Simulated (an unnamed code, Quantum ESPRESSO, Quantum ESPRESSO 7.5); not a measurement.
**Tuning the work function of Rh(111)**

Aim: how a monolayer of each of several elements shifts the work function of Rh(111).

Main program and level: Quantum ESPRESSO 7.5; plane-wave DFT, LDA, GBRV ultrasoft pseudopotentials (geometry by the unnamed code with PAW datasets; geometry under PBE).

**Measured values to reproduce.**

For Rh (clean (111) face), “Anisotropic work function of elemental crystals” (2019, arxiv:1902.07811) quotes earlier work: work function (clean (111) face) 5.46 eV.

**1. Set-up**

The cell holds 5 atoms: 5 Rh. Cell: a = 2.687 Å, b = 2.687 Å, c = 24.776 Å, α = 90.0°, β = 90.0°, γ = 60.0°. It derives from Rh. Vacuum lies along c.

This is the clean slab. Each overlayer is one atom a surface cell, set on the fcc site and held there by symmetry.

**2. Relaxation with the unnamed code, clean face**

A relaxation in the unnamed code fixes the structure of this slab for the runs on it.

input.yaml reads:

```yaml
crystal:
  lattice:
    - [2.6870057685, 0.0, 0.0]
    - [1.3435028843, 2.3270152556, 0.0]
    - [0.0, 0.0, 24.7757240917]
  atoms:
    - { symbol: Rh, position: [0.6666666667, 0.6666666667, 0.3228967182] }
    - { symbol: Rh, position: [0.0, 0.0, 0.4114483591] }
    - { symbol: Rh, position: [0.3333333333, 0.3333333333, 0.5] }
    - { symbol: Rh, position: [0.6666666667, 0.6666666667, 0.5885516409] }
    - { symbol: Rh, position: [0.0, 0.0, 0.6771032818] }
kpoints:
  mp_grid: { grid: [12, 12, 1] }
hamiltonian:
  xc: pbe
scf:
  occupations: { method: fermi_dirac, width: 0.1 }
  convergence: { dr2_threshold: 1.0e-08 }
efield:
  axis: 3
  dipole_correction: true
  ramp_position: 0.97
  ramp_width: 0.04
relax:
  f_tol: 0.01
  constraints: [{ sites: [0, 1, 2] }]
output:
  write_potential: true
  write_density: true
  volumetric_format: npy
```

On the command line:

```sh
> dft run input.yaml --threads 4 --pin off --max-ram 8192MiB --backend cpu --events-out ev --progress --plain --runs-dir out
```

Numbers of over 12 decimals in the logs are rounded to 6 here.

The program printed:

```text
Engine: dft, x86_64-unknown-linux-gnu
Pseudopotentials: kind: paw
Pseudopotential: Rh, paw, valence charge 17, recommended cutoff 420 eV (normal), Rh.paw
Functional definition: PBE
  parameter kappa = 0.804
  parameter beta = 0.066725
  exchange = pbe_x(kappa = kappa, mu = beta*pi^2/3)
  correlation = pbe_c(beta = beta)
Crystal: 5 atoms, lattice volume = 154.915 Å³
Basis set: ecut = 420 eV, 3089 PW (Γ), exchange–correlation on 36×36×360 points (8 copies of the dense FFT grid, shifted against one another)
Bands: 51, of which v1, the nominal top of the filled ones, is band 43 counted from 1 (42 counted from 0)
Symmetry: 6 space group operations
k-points: 19 of 144 (time reversal used)
Non-local potential: Rh, projectors of the file, l = 0: 3, l = 1: 2, l = 2: 2, l = 3: 1
PAW form: soft (Blöchl's): semilocal exchange-correlation on the pseudo side does not see the compensation charge
PAW one-centre angular grid: Rh, 590 points (default); XC on 64 Gauss nodes
Initial density: superposition of atomic densities (neutral atoms: chi_scale 0, normalization atom), corrected by the library's trained network
Initial wavefunctions: pseudopotential atomic-orbital guess
Functional: x = pbe(κ = 0.804, μ = 0.219515), c = pbe(β = 0.066725)
SCF iter   1: F=—  HF=-32012.963163 eV  |F-HF|=—  |Δ(HF+E_count)|=         —  Δρ=5.33e-3  dr2=8.94e-2  ethr=1.77e-3  p=-0.000 e·Å  D=-3.55e-5 V/Å  ΔV_dip=0.00 eV  dr2_dipole=9.99e-6  V_vac-E_F(+/−)=5.01/5.01 eV  ⟨swp⟩=8.1  Hψ=4405  notcnv=0  defer=3
efield: sawtooth ramp at fractional position 0.9700 (set: `efield.ramp_position`, or a place that a band, a saddle search or an elastic batch's reference lends), width 0.0400; the density the first Hamiltonian is built on has a dipole p = -0.000 e·Å; the dipole correction subtracts the counter field D = -3.55e-5 V/Å, which shifts the + side's vacuum level by +0.00 eV against the − side's; the planar-averaged density in the ramp window peaks in size at 2.9e-5 e/Å³
preconditioner: auto → LDOS  [metal: Δε(μ)=0.046 eV  Ē_g=5.603 eV  σ=0.100 eV  W_gap=0.11  n_scr=18 (ndim 8)  ℏωp=20.0 eV  f_vac=0.509  D(μ)=7.46/eV (n_scr^D=76)  β→1.0]
SCF iter   2: F=—  HF=-32012.961637 eV  |F-HF|=—  |Δ(HF+E_count)|=   1.53e-3  Δρ=2.55e-3  dr2=1.16e-2  ethr=1.05e-4  p=0.000 e·Å  D=3.82e-6 V/Å  ΔV_dip=-0.00 eV  dr2_dipole=3.84e-5  V_vac-E_F(+/−)=5.17/5.17 eV  ⟨swp⟩=2.2  Hψ=1424  notcnv=0  defer=9
SCF iter   3: F=—  HF=-32012.960524 eV  |F-HF|=—  |Δ(HF+E_count)|=   1.11e-3  Δρ=5.86e-4  dr2=1.21e-3  ethr=1.36e-5  p=0.000 e·Å  D=2.69e-5 V/Å  ΔV_dip=-0.00 eV  dr2_dipole=9.15e-6  V_vac-E_F(+/−)=5.16/5.16 eV  ⟨swp⟩=2.2  Hψ=1401  notcnv=0  defer=9
SCF iter   4: F=—  HF=-32012.960479 eV  |F-HF|=—  |Δ(HF+E_count)|=   4.48e-5  Δρ=2.08e-4  dr2=1.59e-4  ethr=1.42e-6  p=0.000 e·Å  D=5.38e-6 V/Å  ΔV_dip=-0.00 eV  dr2_dipole=1.41e-6  V_vac-E_F(+/−)=5.16/5.16 eV  ⟨swp⟩=2.1  Hψ=1292  notcnv=0  defer=9
SCF iter   5: F=—  HF=-32012.960494 eV  |F-HF|=—  |Δ(HF+E_count)|=   1.46e-5  Δρ=1.01e-4  dr2=3.44e-5  ethr=1.87e-7  p=-0.000 e·Å  D=-2.70e-7 V/Å  ΔV_dip=0.00 eV  dr2_dipole=1.58e-8  V_vac-E_F(+/−)=5.16/5.16 eV  ⟨swp⟩=2.4  Hψ=1535  notcnv=0  defer=9
SCF iter   6: F=—  HF=-32012.960497 eV  |F-HF|=—  |Δ(HF+E_count)|=   3.03e-6  Δρ=1.95e-5  dr2=1.39e-6  ethr=4.05e-8  p=-0.000 e·Å  D=-5.96e-7 V/Å  ΔV_dip=0.00 eV  dr2_dipole=1.02e-8  V_vac-E_F(+/−)=5.16/5.16 eV  ⟨swp⟩=2.4  Hψ=1450  notcnv=0  defer=9
SCF iter   7: F=—  HF=-32012.960497 eV  |F-HF|=—  |Δ(HF+E_count)|=   7.01e-7  Δρ=5.94e-6  dr2=5.94e-8  ethr=1.64e-9  p=-0.000 e·Å  D=-8.10e-7 V/Å  ΔV_dip=0.00 eV  dr2_dipole=5.82e-10  V_vac-E_F(+/−)=5.16/5.16 eV  ⟨swp⟩=2.6  Hψ=1666  notcnv=0  defer=9
SCF iter   8: F=-32012.960498 eV  HF=-32012.960498 eV  |F-HF|=1.99e-8  |Δ(HF+E_count)|=   1.46e-7  Δρ=2.03e-6  dr2=5.18e-9  ethr=1.18e-11  p=-0.000 e·Å  D=-6.74e-7 V/Å  ΔV_dip=0.00 eV  dr2_dipole=5.82e-15  V_vac-E_F(+/−)=5.16/5.16 eV  ⟨swp⟩=10.5  Hψ=7510  notcnv=0
SCF 1 converged in 8 iterations: F = -32012.960498 eV  dr2 = 5.18e-9
  greatest PAW one-centre occupation: 1.000 electrons in one spin orbital (limit 2), on the Rh atom at site 2 (counted from 0), in its partial waves of l = 0
relax step   1: F+E_penalty+E_count = -32012.96049757 eV  Δ(F+E_penalty+E_count) = +0.000e0 eV  max|allowed force component| = 2.238e-1 eV/Å  Δτ_max = 0.0000 Å  (8 SCF iters, accepted)
Initial density: handed on by an earlier stage of this run
Initial wavefunctions: those handed on with the density
iter 1 solved again at ethr=4.14e-5 eV; its pass at ethr=3.10e-3 eV (dr2=3.52e-2 eV) is discarded
SCF iter   1: F=—  HF=-32012.964077 eV  |F-HF|=—  |Δ(HF+E_count)|=         —  Δρ=3.35e-3  dr2=3.53e-2  ethr=4.14e-5  p=0.000 e·Å  D=3.92e-8 V/Å  ΔV_dip=-0.00 eV  dr2_dipole=1.28e-2  V_vac-E_F(+/−)=5.16/5.16 eV  ⟨swp⟩=1.9  Hψ=2759  notcnv=0  defer=9
efield: sawtooth ramp at fractional position 0.9700 (set: `efield.ramp_position`, or a place that a band, a saddle search or an elastic batch's reference lends), width 0.0400; the density the first Hamiltonian is built on has a dipole p = 0.000 e·Å; the dipole correction subtracts the counter field D = 3.92e-8 V/Å, which shifts the + side's vacuum level by -0.00 eV against the − side's; the planar-averaged density in the ramp window peaks in size at 5.0e-6 e/Å³
preconditioner: auto → LDOS  [metal: Δε(μ)=0.039 eV  Ē_g=5.585 eV  σ=0.100 eV  W_gap=0.10  n_scr=18 (ndim 8)  ℏωp=20.0 eV  f_vac=0.509  D(μ)=7.54/eV (n_scr^D=76)  β→1.0]
SCF iter   2: F=—  HF=-32012.963548 eV  |F-HF|=—  |Δ(HF+E_count)|=   5.28e-4  Δρ=1.62e-3  dr2=5.84e-3  ethr=4.14e-5  p=0.000 e·Å  D=4.97e-4 V/Å  ΔV_dip=-0.01 eV  dr2_dipole=2.24e-3  V_vac-E_F(+/−)=5.14/5.16 eV  ⟨swp⟩=2.7  Hψ=1502  notcnv=0  defer=9
SCF iter   3: F=—  HF=-32012.963046 eV  |F-HF|=—  |Δ(HF+E_count)|=   5.02e-4  Δρ=9.71e-4  dr2=1.74e-3  ethr=6.87e-6  p=-0.001 e·Å  D=-9.75e-4 V/Å  ΔV_dip=0.02 eV  dr2_dipole=9.97e-5  V_vac-E_F(+/−)=5.18/5.16 eV  ⟨swp⟩=2.5  Hψ=1861  notcnv=0  defer=9
SCF iter   4: F=—  HF=-32012.962700 eV  |F-HF|=—  |Δ(HF+E_count)|=   3.46e-4  Δρ=1.33e-4  dr2=5.10e-5  ethr=2.04e-6  p=-0.000 e·Å  D=-2.80e-4 V/Å  ΔV_dip=0.01 eV  dr2_dipole=1.80e-6  V_vac-E_F(+/−)=5.16/5.16 eV  ⟨swp⟩=2.8  Hψ=1736  notcnv=0  defer=9
SCF iter   5: F=—  HF=-32012.962688 eV  |F-HF|=—  |Δ(HF+E_count)|=   1.20e-5  Δρ=4.14e-5  dr2=4.68e-6  ethr=6.00e-8  p=-0.000 e·Å  D=-3.51e-4 V/Å  ΔV_dip=0.01 eV  dr2_dipole=7.63e-7  V_vac-E_F(+/−)=5.16/5.16 eV  ⟨swp⟩=2.5  Hψ=1732  notcnv=0  defer=9
SCF iter   6: F=—  HF=-32012.962700 eV  |F-HF|=—  |Δ(HF+E_count)|=   1.17e-5  Δρ=1.92e-5  dr2=9.34e-7  ethr=5.51e-9  p=-0.000 e·Å  D=-3.59e-4 V/Å  ΔV_dip=0.01 eV  dr2_dipole=1.15e-12  V_vac-E_F(+/−)=5.16/5.16 eV  ⟨swp⟩=2.1  Hψ=1360  notcnv=0  defer=9
SCF iter   7: F=—  HF=-32012.962700 eV  |F-HF|=—  |Δ(HF+E_count)|=   6.49e-7  Δρ=6.10e-6  dr2=1.97e-7  ethr=1.10e-9  p=-0.000 e·Å  D=-3.68e-4 V/Å  ΔV_dip=0.01 eV  dr2_dipole=6.45e-9  V_vac-E_F(+/−)=5.17/5.16 eV  ⟨swp⟩=1.6  Hψ=1116  notcnv=0  defer=9
SCF iter   8: F=-32012.962700 eV  HF=-32012.962700 eV  |F-HF|=1.15e-8  |Δ(HF+E_count)|=   1.63e-7  Δρ=1.24e-6  dr2=8.10e-9  ethr=1.18e-11  p=-0.000 e·Å  D=-3.71e-4 V/Å  ΔV_dip=0.01 eV  dr2_dipole=1.39e-9  V_vac-E_F(+/−)=5.17/5.16 eV  ⟨swp⟩=9.5  Hψ=7778  notcnv=0
SCF 2 converged in 8 iterations: F = -32012.962700 eV  dr2 = 8.10e-9
relax step   2: F+E_penalty+E_count = -32012.96270050 eV  Δ(F+E_penalty+E_count) = -2.203e-3 eV  max|allowed force component| = 5.707e-2 eV/Å  Δτ_max = 0.0350 Å  (8 SCF iters, accepted)
SCF iter   1: F=—  HF=-32012.963142 eV  |F-HF|=—  |Δ(HF+E_count)|=         —  Δρ=1.08e-3  dr2=5.72e-3  ethr=3.65e-5  p=-0.000 e·Å  D=-3.72e-4 V/Å  ΔV_dip=0.01 eV  dr2_dipole=2.37e-3  V_vac-E_F(+/−)=5.16/5.15 eV  ⟨swp⟩=2.7  Hψ=1825  notcnv=0  defer=9
efield: sawtooth ramp at fractional position 0.9700 (set: `efield.ramp_position`, or a place that a band, a saddle search or an elastic batch's reference lends), width 0.0400; the density the first Hamiltonian is built on has a dipole p = -0.000 e·Å; the dipole correction subtracts the counter field D = -3.72e-4 V/Å, which shifts the + side's vacuum level by +0.01 eV against the − side's; the planar-averaged density in the ramp window peaks in size at 4.6e-6 e/Å³
preconditioner: auto → LDOS  [metal: Δε(μ)=0.039 eV  Ē_g=5.590 eV  σ=0.100 eV  W_gap=0.10  n_scr=18 (ndim 8)  ℏωp=20.0 eV  f_vac=0.509  D(μ)=7.54/eV (n_scr^D=76)  β→1.0]
SCF iter   2: F=—  HF=-32012.963051 eV  |F-HF|=—  |Δ(HF+E_count)|=   9.09e-5  Δρ=5.03e-4  dr2=5.09e-4  ethr=6.73e-6  p=-0.000 e·Å  D=-4.58e-4 V/Å  ΔV_dip=0.01 eV  dr2_dipole=1.97e-4  V_vac-E_F(+/−)=5.17/5.16 eV  ⟨swp⟩=1.8  Hψ=1334  notcnv=0  defer=9
SCF iter   3: F=—  HF=-32012.962999 eV  |F-HF|=—  |Δ(HF+E_count)|=   5.20e-5  Δρ=2.97e-4  dr2=1.56e-4  ethr=5.99e-7  p=-0.000 e·Å  D=-3.77e-5 V/Å  ΔV_dip=0.00 eV  dr2_dipole=1.33e-5  V_vac-E_F(+/−)=5.16/5.16 eV  ⟨swp⟩=2.7  Hψ=1949  notcnv=0  defer=9
SCF iter   4: F=—  HF=-32012.962970 eV  |F-HF|=—  |Δ(HF+E_count)|=   2.91e-5  Δρ=4.01e-5  dr2=4.75e-6  ethr=1.83e-7  p=-0.000 e·Å  D=-2.61e-4 V/Å  ΔV_dip=0.01 eV  dr2_dipole=2.31e-7  V_vac-E_F(+/−)=5.16/5.16 eV  ⟨swp⟩=2.4  Hψ=1679  notcnv=0  defer=9
SCF iter   5: F=—  HF=-32012.962976 eV  |F-HF|=—  |Δ(HF+E_count)|=   6.28e-6  Δρ=1.29e-5  dr2=4.79e-7  ethr=5.58e-9  p=-0.000 e·Å  D=-2.44e-4 V/Å  ΔV_dip=0.01 eV  dr2_dipole=3.68e-8  V_vac-E_F(+/−)=5.16/5.16 eV  ⟨swp⟩=3.1  Hψ=1842  notcnv=0  defer=9
SCF iter   6: F=—  HF=-32012.962976 eV  |F-HF|=—  |Δ(HF+E_count)|=   3.40e-7  Δρ=5.93e-6  dr2=1.06e-7  ethr=5.63e-10  p=-0.000 e·Å  D=-2.47e-4 V/Å  ΔV_dip=0.01 eV  dr2_dipole=6.20e-11  V_vac-E_F(+/−)=5.16/5.16 eV  ⟨swp⟩=2.1  Hψ=1334  notcnv=0  defer=9
SCF iter   7: F=—  HF=-32012.962976 eV  |F-HF|=—  |Δ(HF+E_count)|=   1.20e-7  Δρ=1.63e-6  dr2=1.59e-8  ethr=1.24e-10  p=-0.000 e·Å  D=-2.48e-4 V/Å  ΔV_dip=0.01 eV  dr2_dipole=4.46e-10  V_vac-E_F(+/−)=5.16/5.16 eV  ⟨swp⟩=1.7  Hψ=1192  notcnv=0  defer=9
SCF iter   8: F=-32012.962977 eV  HF=-32012.962977 eV  |F-HF|=5.23e-9  |Δ(HF+E_count)|=   2.51e-8  Δρ=4.22e-7  dr2=7.35e-10  ethr=1.18e-11  p=-0.000 e·Å  D=-2.48e-4 V/Å  ΔV_dip=0.01 eV  dr2_dipole=1.72e-10  V_vac-E_F(+/−)=5.16/5.16 eV  ⟨swp⟩=9.4  Hψ=6609  notcnv=0
SCF 3 converged in 8 iterations: F = -32012.962977 eV  dr2 = 7.35e-10
relax step   3: F+E_penalty+E_count = -32012.96297653 eV  Δ(F+E_penalty+E_count) = -2.760e-4 eV  max|allowed force component| = 1.076e-3 eV/Å  Δτ_max = 0.0093 Å  (8 SCF iters, accepted)
NSCF: frozen V_eff on 19 k-points
the band table was solved once a step of the walk had ended and its energy, with any forces and stress, was formed, with the checks that follow a solve (4726 applications of the Hamiltonian). They found nothing against the state; the energy, forces and stress were not computed again (output.eigenvalues in the input reference)
SCF converged after 8 iterations
Free energy (F): -32012.962977 eV
Harris-Foulkes:  -32012.962977 eV  (|F-HF|=5.23e-9)
Internal energy: -32012.708091 eV  (E = F + TS)
E sigma→0 (E₀):  -32012.835534 eV
Entropy (-TS):   -0.254886 eV (-50.977 meV/atom)
Fermi energy:    7.071090 eV
Dipole field:    D = -0.000268 V/Å  (p = -0.000230 e·Å, saw-weighted, corrected)
Work function:   Φ+ = 5.1635 eV   Φ− = 5.1569 eV
Levels:          The Fermi level and band energies are counted from a zero that moves with the ramp; work functions are not
--- Per-component energies (eV) ---
  E_band       = -1709.506383
  E_kinetic    = 2863.377365
  E_local      = -144302.465754  (includes V_loc(G=0)·N_el)
  E_nonlocal   = 1775.871589
  E_hartree    = 70349.903339
  E_xc         = -1106.848866
  E_vxc        = -1389.137783  (∫ρ·V_xc dr)
  E_paw        = -17935.499710  (= ΣΔE_a)
  E_vpaw       = -1356.963752  (= ΣTr[D̂ρ^β])
  E_aug_tail   = 0.004265  (compensation charges beyond the density's cutoff)
  E_efield     = 0.000000  (sawtooth field / dipole correction)
  E_vefield    = 0.005842  (∫n·V_field dr)
  E_ewald      = 56342.949682
  E_smearing   = -0.254886  (= −TS)
  E_closure    = -0.000000  (closes the sum)
  Σ components = -32012.962977   (vs F -32012.962977, Δ=0.00e0)
--- Forces (eV/Å), atoms counted from 1 ---
  atom   1  Rh     0.00000000     0.00000000     0.04765980
  atom   2  Rh     0.00000000     0.00000000    -0.19611454
  atom   3  Rh     0.00000000     0.00000000     0.14719006
  atom   4  Rh    -0.00000000    -0.00000000     0.00019054
  atom   5  Rh     0.00000000     0.00000000     0.00107558
  max |Σ_I F_I| component: 1.44e-6 eV/Å
--- Band table (eV; the first three rows and the last of 19) ---
  k-point 0: bands = [... 39 lower, 6.0689, 6.0689, 6.1872, 6.1872, 6.6329, 6.6329, 7.2360, 7.2360, ... 4 higher]
  k-point 1: bands = [... 39 lower, 5.8718, 5.8892, 6.2327, 6.2340, 6.4056, 6.6123, 6.6408, 7.2417, ... 4 higher]
  k-point 2: bands = [... 39 lower, 5.3934, 5.6751, 5.7820, 6.0090, 6.2280, 6.6512, 6.8037, 7.2484, ... 4 higher]
  k-point 18: bands = [... 39 lower, 6.1100, 7.0117, 7.0194, 7.3037, 7.3875, 7.3900, 13.9676, 13.9706, ... 4 higher]
--- Relaxed structure (3 steps of the walk, 3 accepted, 0 SCFs on fresh bases) ---
  F+E_penalty+E_count = -32012.96297653 eV   max|allowed force component| = 1.076e-3 eV/Å
  atoms:
    - { symbol: Rh, position: [0.666667, 0.666667, 0.322897] }
    - { symbol: Rh, position: [0.0, 0.0, 0.4114483591] }
    - { symbol: Rh, position: [0.333333, 0.333333, 0.5] }
    - { symbol: Rh, position: [0.666667, 0.666667, 0.589590] }
    - { symbol: Rh, position: [0, 0, 0.677765] }
```

The job ended after 8.4 s (4 threads of Intel Xeon 6975P-C (Granite Rapids), shared host; peak memory 0.68 GiB; 30 s of CPU time).

Step by step:

```
step  energy less that of the first step (eV)  largest force component (eV/Å)
   1                                   0.0000                          0.2238
   2                                  -0.0022                          0.0571
   3                                  -0.0025                          0.0011
```

The atoms that moved most (Å):

```
atom     dx     dy     dz  length
 Rh4  0.000  0.000  0.026   0.026
 Rh5  0.000  0.000  0.016   0.016
```

The relaxed structure:

```cif
data_structure
_symmetry_space_group_name_H-M 'P 1'
_symmetry_Int_Tables_number 1
_cell_length_a 2.6870
_cell_length_b 2.6870
_cell_length_c 24.7757
_cell_angle_alpha 90.000
_cell_angle_beta 90.000
_cell_angle_gamma 60.000
_cell_volume 154.92
loop_
_atom_site_label
_atom_site_type_symbol
_atom_site_fract_x
_atom_site_fract_y
_atom_site_fract_z
_atom_site_occupancy
Rh1 Rh 0.66667 0.66667 0.32290 1
Rh2 Rh 0.00000 0.00000 0.41145 1
Rh3 Rh 0.33333 0.33333 0.50000 1
Rh4 Rh 0.66667 0.66667 0.58959 1
Rh5 Rh 0.00000 0.00000 0.67776 1
```

 Held were the atoms numbered 1, 2 and 3; the forces quoted are those on the free ones.

This step gave:

```
free energy                     : -32012.9630 eV
energy at zero smearing         : -32012.8355 eV
smearing term TS                : 0.2549 eV
Fermi energy                    : 7.071 eV
symmetry operations             : 6
work function of the upper face : 5.164 eV
work function of the lower face : 5.157 eV
dipole along the normal         : -2.30e-4 e·Å
```

[end of part 1 of 7]

[Logs are printed without paths, hosts, clocks, repeated set-up lines and the standing remarks that a program may print on its own settings, such as how far it seeks lower states.]

[Hosts, paths, dates, database ids (printed as entryN), source tags and the programs' standing remarks are cut or masked in the printed files.]

[Maps of the electrostatic potential energy from the unnamed code leave out the sawtooth potential of an applied field or a dipole correction, so their vacuum need not be flat; planar profiles and work functions include it.]
